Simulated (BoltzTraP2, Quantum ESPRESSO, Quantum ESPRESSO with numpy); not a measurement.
# Carriers in GaAs, part 3 of 3

Aim: where do the bands of GaAs have their extrema, how heavy are electrons and holes, and what Seebeck coefficient follows?

Quantum ESPRESSO 7.5; DFT PBEsol, scalar-relativistic, plane waves, PseudoDojo norm-conserving pseudopotentials.

So far. Step 7 (Effective masses): The refined gap is 0.442 eV, within a few meV of the value on the ground-state mesh. The valence top is threefold here, which spin–orbit coupling would split. Step 8 (Boltzmann transport at constant relaxation time): The thermal density-of-states mass of electrons, 0.042 mₑ, differs from 0.026 mₑ from the curvature and the valley count: the sum on the mesh is rough for so light a band.

## (9) BoltzTraP2 (continued)

Resolved: 1.6 or more steps of the interpolation mesh to the thermal or Fermi wavevector, and some 400 points in the thermal shell; interpolated between the rows of .condtens and .halltens to the stated doping; x, y and z agree. Transport, by row:

```
T (K)  doping (cm^-3, + holes)  mu - E_VBM (eV)  S x (uV/K)  sigma/tau x (1/(Ω m s))  kappa_e/tau x (W/(m K s))  R_H xyz, B along z (cm³/C)  resolved by the mesh
  300                 -1.00e21            1.354       -34.9                  1.34e20                    9.88e14                    -0.00507                   yes
  300                 -3.00e20            1.134       -41.9                  5.25e19                    3.49e14                     -0.0174                    no
  300                 -1.00e20            1.013       -63.8                  2.16e19                    1.44e14                     -0.0568                    no
  300                 -3.00e19           0.9192       -60.8                  7.72e18                    8.21e13                      -0.222                    no
  300                 -1.00e19           0.7653         -87                  3.49e18                    2.91e13                      -0.699                    no
  300                 -1.00e18           0.5177       -77.8                  6.92e17                    3.15e12                       -5.49                    no
  300                  1.00e18           0.0876       540.4                  7.59e16                    4.15e11                        6.87                   yes
  300                  1.00e19           0.0256       343.4                  7.71e17                    4.17e12                       0.691                   yes
  300                  3.00e19          -0.0077       251.2                  2.37e18                    1.26e13                       0.234                   yes
  300                  1.00e20          -0.0546         152                  8.24e18                    4.46e13                      0.0723                    no
  300                  3.00e20          -0.1254        74.4                  2.40e19                    1.54e14                       0.019                    no
  300                  1.00e21          -0.2797        33.3                  7.09e19                    5.08e14                     0.00608                   yes
  550                 -1.00e21            1.339       -53.5                  1.31e20                    1.81e15                    -0.00517                   yes
  550                 -3.00e20            1.124       -76.7                  5.02e19                    6.45e14                      -0.018                   yes
  550                 -1.00e20           0.9939      -111.2                  2.01e19                    2.84e14                     -0.0595                    no
  550                 -3.00e19           0.8787       -98.9                  8.05e18                    1.62e14                      -0.221                    no
  550                 -1.00e19           0.7396       -77.7                  3.70e18                    6.52e13                      -0.674                    no
  550                 -1.00e18           0.4945      -173.5                  5.66e17                    6.61e12                        -6.2                    no
  550                  1.00e18           0.2088       568.2                  8.16e16                    2.74e12                        4.88                   yes
  550                  1.00e19           0.0982         407                  7.90e17                    7.55e12                        0.66                   yes
  550                  3.00e19           0.0426       313.4                  2.38e18                    2.24e13                        0.22                   yes
  550                  1.00e20          -0.0267       212.4                  7.93e18                    7.78e13                      0.0646                   yes
  550                  3.00e20          -0.1124       128.8                  2.32e19                    2.54e14                      0.0198                   yes
  550                  1.00e21          -0.2735          66                  7.03e19                    8.81e14                     0.00561                   yes
  800                 -1.00e21             1.32         -77                  1.28e20                    2.57e15                    -0.00523                   yes
  800                 -3.00e20            1.106      -109.3                  4.85e19                    9.35e14                     -0.0183                   yes
  800                 -1.00e20           0.9635      -146.5                  1.93e19                    4.33e14                     -0.0613                   yes
  800                 -3.00e19           0.8297        -147                  7.67e18                    2.32e14                      -0.228                    no
  800                 -1.00e19           0.6959      -132.7                  3.49e18                    1.03e14                      -0.691                    no
  800                 -1.00e18            0.465      -205.6                  5.91e17                    2.33e13                       -5.26                    no
  800                  1.00e18           0.3322        92.3                  2.06e17                    4.37e13                       -7.65                   yes
  800                  1.00e19           0.1857       433.1                  7.87e17                    2.18e13                       0.528                   yes
  800                  3.00e19           0.1072         355                  2.32e18                    3.60e13                       0.205                   yes
  800                  1.00e20            0.014       255.5                  7.66e18                    1.11e14                      0.0614                   yes
  800                  3.00e20            -0.09         169                  2.24e19                    3.46e14                      0.0196                   yes
  800                  1.00e21          -0.2628        93.9                  6.94e19                    1.20e15                     0.00543                   yes
```

Where its mesh resolves the carriers it lies within 6 µV/K of the own sums, in the mean over directions.

## (10) Summary of results

- gap: 0.442 eV, direct
- valence-band maximum: Γ
- conduction-band minimum: Γ
- electron masses (mₑ): 0.0262, 0.0262, 0.0262
- hole masses along [100], from the top branch down (mₑ): 0.341, 0.341, 0.0261
- hole masses along [111], from the top branch down (mₑ): 0.803, 0.803, 0.024
- Seebeck coefficient at 300 K, p-type 1e19 cm⁻³ (x, y, z): 341, 341, 341 µV/K

In words: GaAs has a direct gap of 0.44 eV at this level, from Γ to Γ, with conductivity masses of 0.026 mₑ (from the curvature) for electrons and 0.37 mₑ (thermal average) for holes. The conduction valley is nearly isotropic. It turns non-parabolic quickly (2.2 per eV), so the mass rises with filling. The valence top is 3-fold degenerate, so holes have several branches whose masses depend on direction. Spin–orbit coupling, left out here, would split a branch off, which lowers the hole density of states and the p-type Seebeck coefficient. At 1e20 cm⁻³ and 300 K the power factor over τ is larger for holes, by a factor of 1.9; equal relaxation times are assumed, which favours heavy bands. At low doping and high temperature, carriers excited across this gap cut the Seebeck coefficient and raise the Lorenz number. BoltzTraP2 and the finer own interpolation differ by 2 µV/K in the median over 5 shared points, 5 at most. In a two-band k·p picture mₑ/m* = 1 + E_P/E_g, which gives a Kane energy of 16 eV: the mass scales with the gap, so a level that opens the gap makes the electrons heavier. Between 1e17 and 1e18 cm⁻³ the Seebeck coefficient of holes falls by 198 µV/K, the (k/e) ln 10 = 198 µV/K a decade of a non-degenerate gas. The Lorenz number goes from 1.94 there (1.86 for one parabolic band at constant τ) to 2.38 at 1e21 cm⁻³, near the degenerate limit of 2.44, in 1e-8 V²/K². Semilocal functionals usually give gaps that are too small, and light masses that are too light along with them. Spin–orbit coupling is left out, which can shift and split bands of the heavier elements.

Calculation against experiment:

| quantity | measured | PBEsol PseudoDojo norm-conserving, Quantum ESPRESSO |
| --- | --- | --- |
| band gap (direct gap) (eV) | 1.412 | 0.44 (-0.97 eV) |

Measured values from arxiv:0805.2212 (2008).

**Verdict.** The band gap is off by -0.97 eV: a clear miss. Local and semilocal functionals usually give gaps below the measured ones. Zero-point and thermal motion shift the measured gap.

Wall times in the study that this comes from, which may hold more runs than are used here (PBEsol, GaAs, 2 atoms), on shared hosts:

| program | run | k-mesh | cutoff | dense mesh | hardware | runs | wall time |
| --- | --- | --- | --- | --- | --- | --- | --- |
| Quantum ESPRESSO's pw.x | SCF | 6×6×6 | 84 Ry | – | 8 MPI ranks of Intel Xeon 6975P-C (Granite Rapids) | 1 | 2.9 s |
| Quantum ESPRESSO's pw.x | SCF | 12×12×12 | 84 Ry | – | 8 MPI ranks of Intel Xeon 6975P-C (Granite Rapids) | 1 | 8.8 s |
| Quantum ESPRESSO's pw.x | states at fixed density | 20×20×20 | 84 Ry | 20×20×20 | 8 MPI ranks of Intel Xeon 6975P-C (Granite Rapids) | 1 | 16 s |
| Quantum ESPRESSO's pw.x | bands at fixed density | – | 84 Ry | – | 8 MPI ranks of Intel Xeon 6975P-C (Granite Rapids) | 3 | 2.9 to 19 s each |
| BoltzTraP2 | BoltzTraP2 interpolation and integration | – | – | 20×20×20 | 8 threads of Intel Xeon 6975P-C (Granite Rapids) | 1 | 7.9 s |

Each time is that of one step. Some steps read the files of earlier runs, which need not all be listed here.

[Launcher and loader lines and one remark on files are left out of these logs.]

[Logs are printed without paths, hosts, clocks, repeated set-up lines and the standing remarks that a program may print on its own settings, such as how far it seeks lower states.]

[Hosts, paths, dates, database ids (printed as entryN), source tags and the programs' standing remarks are cut or masked in the printed files.]
